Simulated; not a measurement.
# The self-interstitial F_i (8-fold void) in KF (Fm-3m) at charge −1

One charge state (−1) of a self-interstitial in KF (Fm-3m), run in a cell of 54 host atoms with 1 F put in.

Calculated with an electronic-structure code; plane-wave PAW DFT, PBEsol; relaxation and single points of a defect supercell at fixed charge in a uniform background.

## Step 1: The structure

The cell holds 55 atoms: 27 K and 28 F. Its edges and angles: a = 11.262 Å, b = 11.262 Å, c = 11.262 Å, α = 60.0°, β = 60.0°, γ = 60.0°. It derives from KF (space group Fm-3m). Nearest the centre at fractional (0.750, 0.750, 0.083): F55 at 0.00 Å, F54 at 2.30 Å, K49 at 2.30 Å, F32 at 2.30 Å, F44 at 2.30 Å, K13 at 2.30 Å, K37 at 2.30 Å, K51 at 2.30 Å. The cell carries charge −1.

Known beforehand: the electronic dielectric constant, 2.02, and the static one, 6.21, from a response run on this crystal (DFPT, PBEsol) at that run's own cell.

The cell's shortest repeat is 11.3 Å.

## Step 2: Relaxing the atoms, PBEsol

Random displacements of about 0.05 Å break the site symmetry at the start, so that the relaxation can reach a distorted minimum if there is one. Forces are taken at one point at (¼, ¼, ¼). The cell holds 1 electron more than the neutral one, with a uniform background that keeps it neutral on the whole.

qm1.relax/input.yaml reads:

```yaml
crystal:
  lattice:
    - [0.0, 7.9632402, 7.9632402]
    - [7.9632402, 0.0, 7.9632402]
    - [7.9632402, 7.9632402, 0.0]
  atoms:
    - { symbol: K, position: [0.0, 0.0, 0.0] }
    - { symbol: F, position: [0.16666667, 0.16666667, 0.16666667] }
    - { symbol: K, position: [0.0, 0.0, 0.33333333] }
    - { symbol: F, position: [0.16666667, 0.16666667, 0.5] }
    - { symbol: K, position: [0.0, 0.0, 0.66666667] }
    - { symbol: F, position: [0.16666667, 0.16666667, 0.83333333] }
    - { symbol: K, position: [0.0, 0.33333333, 0.0] }
    - { symbol: F, position: [0.16666667, 0.5, 0.16666667] }
    - { symbol: K, position: [0.0, 0.33333333, 0.33333333] }
    - { symbol: F, position: [0.16666667, 0.5, 0.5] }
    - { symbol: K, position: [0.0, 0.33333333, 0.66666667] }
    - { symbol: F, position: [0.16666667, 0.5, 0.83333333] }
    - { symbol: K, position: [0.0, 0.66666667, 0.0] }
    - { symbol: F, position: [0.16666667, 0.83333333, 0.16666667] }
    - { symbol: K, position: [0.0, 0.66666667, 0.33333333] }
    - { symbol: F, position: [0.16666667, 0.83333333, 0.5] }
    - { symbol: K, position: [0.0, 0.66666667, 0.66666667] }
    - { symbol: F, position: [0.16666667, 0.83333333, 0.83333333] }
    - { symbol: K, position: [0.33333333, 0.0, 0.0] }
    - { symbol: F, position: [0.5, 0.16666667, 0.16666667] }
    - { symbol: K, position: [0.33333333, 0.0, 0.33333333] }
    - { symbol: F, position: [0.5, 0.16666667, 0.5] }
    - { symbol: K, position: [0.33333333, 0.0, 0.66666667] }
    - { symbol: F, position: [0.5, 0.16666667, 0.83333333] }
    - { symbol: K, position: [0.33333333, 0.33333333, 0.0] }
    - { symbol: F, position: [0.5, 0.5, 0.16666667] }
    - { symbol: K, position: [0.33333333, 0.33333333, 0.33333333] }
    - { symbol: F, position: [0.5, 0.5, 0.5] }
    - { symbol: K, position: [0.33333333, 0.33333333, 0.66666667] }
    - { symbol: F, position: [0.5, 0.5, 0.83333333] }
    - { symbol: K, position: [0.33333333, 0.66666667, 0.0] }
    - { symbol: F, position: [0.5, 0.83333333, 0.16666667] }
    - { symbol: K, position: [0.33333333, 0.66666667, 0.33333333] }
    - { symbol: F, position: [0.5, 0.83333333, 0.5] }
    - { symbol: K, position: [0.33333333, 0.66666667, 0.66666667] }
    - { symbol: F, position: [0.5, 0.83333333, 0.83333333] }
    - { symbol: K, position: [0.66666667, 0.0, 0.0] }
    - { symbol: F, position: [0.83333333, 0.16666667, 0.16666667] }
    - { symbol: K, position: [0.66666667, 0.0, 0.33333333] }
    - { symbol: F, position: [0.83333333, 0.16666667, 0.5] }
    - { symbol: K, position: [0.66666667, 0.0, 0.66666667] }
    - { symbol: F, position: [0.83333333, 0.16666667, 0.83333333] }
    - { symbol: K, position: [0.66666667, 0.33333333, 0.0] }
    - { symbol: F, position: [0.83333333, 0.5, 0.16666667] }
    - { symbol: K, position: [0.66666667, 0.33333333, 0.33333333] }
    - { symbol: F, position: [0.83333333, 0.5, 0.5] }
    - { symbol: K, position: [0.66666667, 0.33333333, 0.66666667] }
    - { symbol: F, position: [0.83333333, 0.5, 0.83333333] }
    - { symbol: K, position: [0.66666667, 0.66666667, 0.0] }
    - { symbol: F, position: [0.83333333, 0.83333333, 0.16666667] }
    - { symbol: K, position: [0.66666667, 0.66666667, 0.33333333] }
    - { symbol: F, position: [0.83333333, 0.83333333, 0.5] }
    - { symbol: K, position: [0.66666667, 0.66666667, 0.66666667] }
    - { symbol: F, position: [0.83333333, 0.83333333, 0.83333333] }
    - { symbol: F, position: [0.75, 0.75, 0.083333] }
  host:
    repeats: [3, 3, 3]
    atoms:
      - { symbol: K, position: [0.0, 0.0, 0.0] }
      - { symbol: F, position: [0.5, 0.5, 0.5] }
total_charge: -1
basis:
  ecutwfc: 420
  xc_grid: 2
hamiltonian:
  xc: pbesol
  pseudopotentials: { kind: paw, paw: { folder: soft_1 }, xc_functional: pbe }
kpoints:
  mp_grid: { grid: [1, 1, 1], shift: [0.25, 0.25, 0.25] }
scf:
  occupations: { method: fixed }
  max_iter: 80
output:
  forces: true
  charged_corrections:
    epsilon: 2.02
    static_epsilon: 6.21
    defect_position: [0.75, 0.75, 0.083333]
relax:
  f_tol: 0.02
  max_steps: 80
  random_displacement: { amplitude: 0.05, seed: 998 }
checkpoint:
  write: "../qm1.relax.run"
  compress: false
  write_wavefunctions: true
  write_every: 100000
```

Command:

```sh
$ dft run input.yaml --threads 4 --pin off --max-ram 7536MiB --backend cpu --events-out ev --progress --plain --runs-dir out
```

Numbers of over 12 decimals in the logs are rounded to 6 here.

Log:

```text
[... repeated set-up lines and file paths are left out, and long positions are rounded to six places ...]
Engine: dft, aarch64-unknown-linux-gnu
Pseudopotentials: kind: paw
Pseudopotential: K, paw, valence charge 9, recommended cutoff 420 eV (normal), soft_1/K.paw
Pseudopotential: F, paw, valence charge 7, recommended cutoff 420 eV (normal), soft_1/F.paw
Functional definition: PBEsol
  exchange = pbesol_x
  correlation = pbesol_c
Crystal: 55 atoms, lattice volume = 1009.949 Å³
Basis set: ecut = 420 eV, 19795 PW (Γ), exchange–correlation on 160×160×160 points (8 copies of the dense FFT grid, shifted against one another)
Bands: 275, of which v1, the nominal top of the filled ones, is band 220 counted from 1 (219 counted from 0)
Symmetry: 1 space group operations
k-points: 1
Non-local potential: K, projectors of the file, l = 0: 3, l = 1: 2, l = 2: 2
Non-local potential: F, projectors of the file, l = 0: 2, l = 1: 2, l = 2: 1
PAW form: soft (Blöchl's): semilocal exchange-correlation on the pseudo side does not see the compensation charge
PAW frozen core: K, regenerated for the run's functional, and the local potential with it (the file was generated under x = pbe(κ = 0.804, μ = 0.219515), c = pbe(β = 0.066725))
PAW frozen core: F, regenerated for the run's functional, and the local potential with it (the file was generated under x = pbe(κ = 0.804, μ = 0.219515), c = pbe(β = 0.066725))
PAW one-centre angular grid: K, 110 points (default); XC on 64 Gauss nodes
PAW one-centre angular grid: F, 110 points (default); XC on 64 Gauss nodes
Initial density: superposition of atomic densities (chi_scale 0.1, normalization cell, long waves kept (reshape's long-wave potential 0.38 eV rms))
Initial wavefunctions: pseudopotential atomic-orbital guess
Functional: x = pbesol(κ = 0.804, μ = 0.123457), c = pbesol(β = 0.046)
SCF iter   1: F=—  HF=-63504.013396 eV  |F-HF|=—  |Δ(HF+E_count)|=         —  Δρ=2.26e-1  dr2=4.77e2  ethr=3.10e-3  ⟨swp⟩=7.0  Hψ=805  notcnv=0  defer=52
preconditioner: auto → Resta (q_TF=auto, 2.375 Å⁻¹)  ε∞=3.4  [insulator: Δε(μ)=0.014 eV  Ē_g=14.902 eV  n_scr=258 (ndim 8)  ℏωp=23.0 eV  f_vac=0.000  ε∞_Penn≈3.4]
SCF iter   2: F=—  HF=-63430.762655 eV  |F-HF|=—  |Δ(HF+E_count)|=    7.33e1  Δρ=1.19e-1  dr2=8.05e1  ethr=3.10e-3  ⟨swp⟩=4.0  Hψ=609  notcnv=0  defer=53
SCF iter   3: F=—  HF=-63410.332197 eV  |F-HF|=—  |Δ(HF+E_count)|=    2.04e1  Δρ=3.24e-2  dr2=9.56e0  ethr=3.10e-3  ⟨swp⟩=3.0  Hψ=495  notcnv=0  defer=50
SCF iter   4: F=—  HF=-63409.104380 eV  |F-HF|=—  |Δ(HF+E_count)|=    1.23e0  Δρ=1.84e-2  dr2=2.28e0  ethr=2.17e-3  ⟨swp⟩=3.0  Hψ=474  notcnv=0  defer=53
SCF iter   5: F=—  HF=-63408.777143 eV  |F-HF|=—  |Δ(HF+E_count)|=   3.27e-1  Δρ=7.06e-3  dr2=3.67e-1  ethr=5.18e-4  ⟨swp⟩=3.0  Hψ=469  notcnv=0  defer=53
SCF iter   6: F=—  HF=-63408.784800 eV  |F-HF|=—  |Δ(HF+E_count)|=   7.66e-3  Δρ=1.46e-3  dr2=1.71e-2  ethr=8.34e-5  ⟨swp⟩=2.0  Hψ=462  notcnv=0  defer=53
SCF iter   7: F=—  HF=-63408.815114 eV  |F-HF|=—  |Δ(HF+E_count)|=   3.03e-2  Δρ=4.31e-4  dr2=1.60e-3  ethr=3.89e-6  ⟨swp⟩=3.0  Hψ=399  notcnv=0  defer=53
SCF iter   8: F=—  HF=-63408.819437 eV  |F-HF|=—  |Δ(HF+E_count)|=   4.32e-3  Δρ=3.31e-4  dr2=6.89e-4  ethr=3.64e-7  ⟨swp⟩=2.0  Hψ=470  notcnv=0  defer=53
SCF iter   9: F=—  HF=-63408.819608 eV  |F-HF|=—  |Δ(HF+E_count)|=   1.71e-4  Δρ=5.22e-5  dr2=2.58e-5  ethr=1.57e-7  ⟨swp⟩=2.0  Hψ=397  notcnv=0  defer=53
SCF iter  10: F=-63408.819667 eV  HF=-63408.819664 eV  |F-HF|=2.53e-6  |Δ(HF+E_count)|=   5.60e-5  Δρ=1.52e-5  dr2=2.06e-6  ethr=2.27e-9  ⟨swp⟩=3.0  Hψ=712  notcnv=0
SCF 1 converged in 10 iterations: F = -63408.819667 eV  dr2 = 2.06e-6
  greatest PAW one-centre occupation: 0.987 electrons in one spin orbital (limit 2), on the K atom at site 12 (counted from 0), in its partial waves of l = 0
relax step   1: F+E_penalty+E_count = -63408.81966699 eV  Δ(F+E_penalty+E_count) = +0.000e0 eV  max|allowed force component| = 1.309e0 eV/Å  Δτ_max = 0.0000 Å  (10 SCF iters, dr2 threshold 1.00e-5 eV, accepted)
[... the SCF cycles and remarks between the steps are left out from here to the last step ...]
relax step   2: F+E_penalty+E_count = -63410.05554395 eV  Δ(F+E_penalty+E_count) = -1.236e0 eV  max|allowed force component| = 5.385e-1 eV/Å  Δτ_max = 0.1976 Å  (6 SCF iters, dr2 threshold 1.00e-4 eV, accepted)
relax step   3: F+E_penalty+E_count = -63410.47051922 eV  Δ(F+E_penalty+E_count) = -4.150e-1 eV  max|allowed force component| = 1.588e-1 eV/Å  Δτ_max = 0.1947 Å  (7 SCF iters, dr2 threshold 1.81e-5 eV, accepted)
relax step   4: F+E_penalty+E_count = -63410.50877265 eV  Δ(F+E_penalty+E_count) = -3.825e-2 eV  max|allowed force component| = 5.752e-3 eV/Å  Δτ_max = 0.0611 Å  (6 SCF iters, dr2 threshold 2.19e-6 eV, accepted)
iter 1 solved again at ethr=4.87e-10 eV; its pass at ethr=3.10e-3 eV (dr2=2.14e-6 eV) is discarded
SCF iter   1: F=—  HF=-63410.508788 eV  |F-HF|=—  |Δ(HF+E_count)|=         —  Δρ=1.67e-5  dr2=2.14e-6  ethr=4.87e-10  ⟨swp⟩=1.0  Hψ=671  notcnv=0  defer=50
SCF iter   2: F=—  HF=-63410.508773 eV  |F-HF|=—  |Δ(HF+E_count)|=   1.46e-5  Δρ=5.81e-6  dr2=4.60e-7  ethr=4.87e-10  ⟨swp⟩=2.0  Hψ=422  notcnv=0  defer=50
SCF iter   3: F=—  HF=-63410.508773 eV  |F-HF|=—  |Δ(HF+E_count)|=   1.94e-7  Δρ=3.20e-6  dr2=1.94e-7  ethr=2.27e-11  ⟨swp⟩=4.0  Hψ=701  notcnv=0
SCF iter   4: F=-63410.508774 eV  HF=-63410.508774 eV  |F-HF|=1.40e-9  |Δ(HF+E_count)|=   2.32e-7  Δρ=7.04e-7  dr2=2.68e-9  ethr=2.27e-11  ⟨swp⟩=3.0  Hψ=719  notcnv=0
SCF 5 converged in 4 iterations: F = -63410.508774 eV  dr2 = 2.68e-9
relax step   5: F+E_penalty+E_count = -63410.50877369 eV  Δ(F+E_penalty+E_count) = -1.035e-6 eV  max|allowed force component| = 5.844e-3 eV/Å  Δτ_max = 0.0000 Å  (4 SCF iters, accepted)
NSCF: frozen V_eff on 1 k-points
the search or the solves at the SCF's close seem to have found levels that the self-consistency loop had missed (the run counts 1). By its estimate they hold under 1e-12 electrons; where the run keeps them, the occupations were computed again with them
SCF converged after 4 iterations
Free energy (F): -63410.508774 eV
Harris-Foulkes:  -63410.508774 eV  (|F-HF|=1.40e-9)
Internal energy: -63410.508774 eV  (E = F + TS)
E sigma→0 (E₀):  -63410.508774 eV
Fermi energy:    2.800058 eV
--- Per-component energies (eV) ---
  E_band       = -3321.564083
  E_kinetic    = 12452.107071
  E_local      = -30412.804777  (includes V_loc(G=0)·N_el)
  E_nonlocal   = 2814.271998
  E_hartree    = 10943.471889
  E_xc         = -5777.186463
  E_vxc        = -7229.070438  (∫ρ·V_xc dr)
  E_paw        = -26116.311377  (= ΣΔE_a)
  E_vpaw       = -2833.030322  (= ΣTr[D̂ρ^β])
  E_aug_tail   = 0.019401  (compensation charges beyond the density's cutoff)
  E_ewald      = -27318.177812
  E_core_change = 4.101297  (= ΣΔE_core)
  E_smearing   = -0.000000  (= −TS)
  E_closure    = 0.000000  (closes the sum)
  E_deformation_potential = -13.143890  (in the stress; not in F)
  Σ components = -63410.508774   (vs F -63410.508774, Δ=0.00e0)
--- Forces (eV/Å), atoms counted from 1 ---
  atom   1  K     -0.00033796     0.00057010     0.00201157
  atom   2  F      0.00109011     0.00023077     0.00005643
  [... 10 atoms left out ...]
  atom  13  K      0.00311507    -0.00448558    -0.00352287
  [... 18 atoms left out ...]
  atom  32  F     -0.00506775     0.00007026     0.00230654
  [... 4 atoms left out ...]
  atom  37  K     -0.00584417     0.00478850    -0.00326709
  [... 6 atoms left out ...]
  atom  44  F      0.00491814    -0.00230993     0.00308826
  [... 3 atoms left out ...]
  atom  48  F     -0.00018526     0.00136837    -0.00054030
  atom  49  K      0.00470926     0.00388887     0.00445584
  atom  50  F     -0.00563457    -0.00241879    -0.00310440
  atom  51  K     -0.00335007    -0.00215159     0.00385442
  [... 2 atoms left out ...]
  atom  54  F      0.00439319     0.00430667    -0.00408892
  atom  55  F      0.00295429    -0.00177310    -0.00215293
  max |Σ_I F_I| component: 6.51e-6 eV/Å
--- Charged-cell corrections in eV (Makov–Payne, q = -1.000 e, ε = 6.210) ---
  F (periodic)     = -63410.508774  (uncorrected; the corrections below are reported, never added to it)
  E_corr1          = +0.333762  (monopole, q²α_M/2εL)
  F Makov-Payne    = -63410.175012  (F + E_corr1; no measured alignment; for a localised charge, not one spread in a band: unchecked)
  no potential alignment in this run, which stands beside a crystal: run the host's input off dft write-host-input, and read the two finished runs by dft place-levels (neither reads a slab, a wire or a sheet, whose cell leaves a vacuum)
--- Band table (eV) ---
  k-point 0: bands = ["-24.4637", "-24.4273", "-24.4231", "-24.4227", [... 267 left out ...] "12.1040", "12.1643", "12.3646", "12.3648"]
--- Relaxed structure (5 steps of the walk, 5 accepted, 0 SCFs on fresh bases) ---
  F+E_penalty+E_count = -63410.50877369 eV   max|allowed force component| = 5.844e-3 eV/Å
  atoms:
    - { symbol: K, position: [0.002248, 0.002653, -0.002466] }
    - { symbol: F, position: [0.167783, 0.167964, 0.164794] }
    [... 10 atoms left out ...]
    - { symbol: K, position: [0.004167, 0.665948, -0.002489] }
    [... 18 atoms left out ...]
    - { symbol: F, position: [0.455233, 0.849089, 0.181010] }
    [... 4 atoms left out ...]
    - { symbol: K, position: [0.665622, 0.004031, -0.001858] }
    [... 6 atoms left out ...]
    - { symbol: F, position: [0.848755, 0.455124, 0.180556] }
    [... 3 atoms left out ...]
    - { symbol: F, position: [0.834689, 0.498098, 0.829572] }
    - { symbol: K, position: [0.666228, 0.665930, -0.002418] }
    - { symbol: F, position: [0.848207, 0.849387, 0.181066] }
    - { symbol: K, position: [0.665714, 0.666544, 0.335237] }
    [... 2 atoms left out ...]
    - { symbol: F, position: [0.849019, 0.849001, 0.786402] }
    - { symbol: F, position: [0.750889, 0.750571, 0.081708] }
```

The job ended after 58 s (4 threads of Arm Neoverse V1, shared host; peak memory 1.8 GiB).

Step by step:

```
step  energy less that of the first step (eV)  largest force component (eV/Å)
   1                                   0.0000                          1.3089
   2                                  -1.2359                          0.5385
   3                                  -1.6509                          0.1588
   4                                  -1.6891                          0.0058
   5                                  -1.6891                          0.0058
```

The atoms that moved most (Å, from the sites as typed, ahead of the random displacement, the mean shift of all atoms taken out):

```
atom      dx      dy      dz  length
 F54  -0.245  -0.243   0.242   0.422
 F50   0.246   0.239   0.239   0.419
 F44  -0.243   0.240  -0.242   0.418
 F32   0.244  -0.236  -0.238   0.415
 F20   0.042  -0.013   0.013   0.045
 F34   0.041   0.012  -0.013   0.045
 F12  -0.041   0.012   0.013   0.045
 F48  -0.041  -0.013  -0.012   0.045
```

The largest force component ends at 0.0058 eV/Å, within the tolerance of 0.02 eV/Å. The energy fell by 1.69 eV, counted from the randomly displaced start.

Neighbours of F55 at the end:

```
atom  distance (Å)
 K13         2.329
 K49         2.330
 K37         2.331
 K51         2.331
 F54         2.715
 F44         2.717
 F50         2.717
 F32         2.719
```

[end of part 1 of 2]

[Logs are printed without paths, hosts, clocks, repeated set-up lines and the standing remarks that a program may print on its own settings, such as how far it seeks lower states.]

[Hosts, paths, dates, database ids (printed as entryN), source tags and the programs' standing remarks are cut or masked in the printed files.]

[A defect's name tells the site on which it was built; relaxed atoms can leave that site.]

[For some hosts the program warned that the k-mesh of the response run may be too coarse for force constants and the static dielectric constant; such warnings are not shown here.]
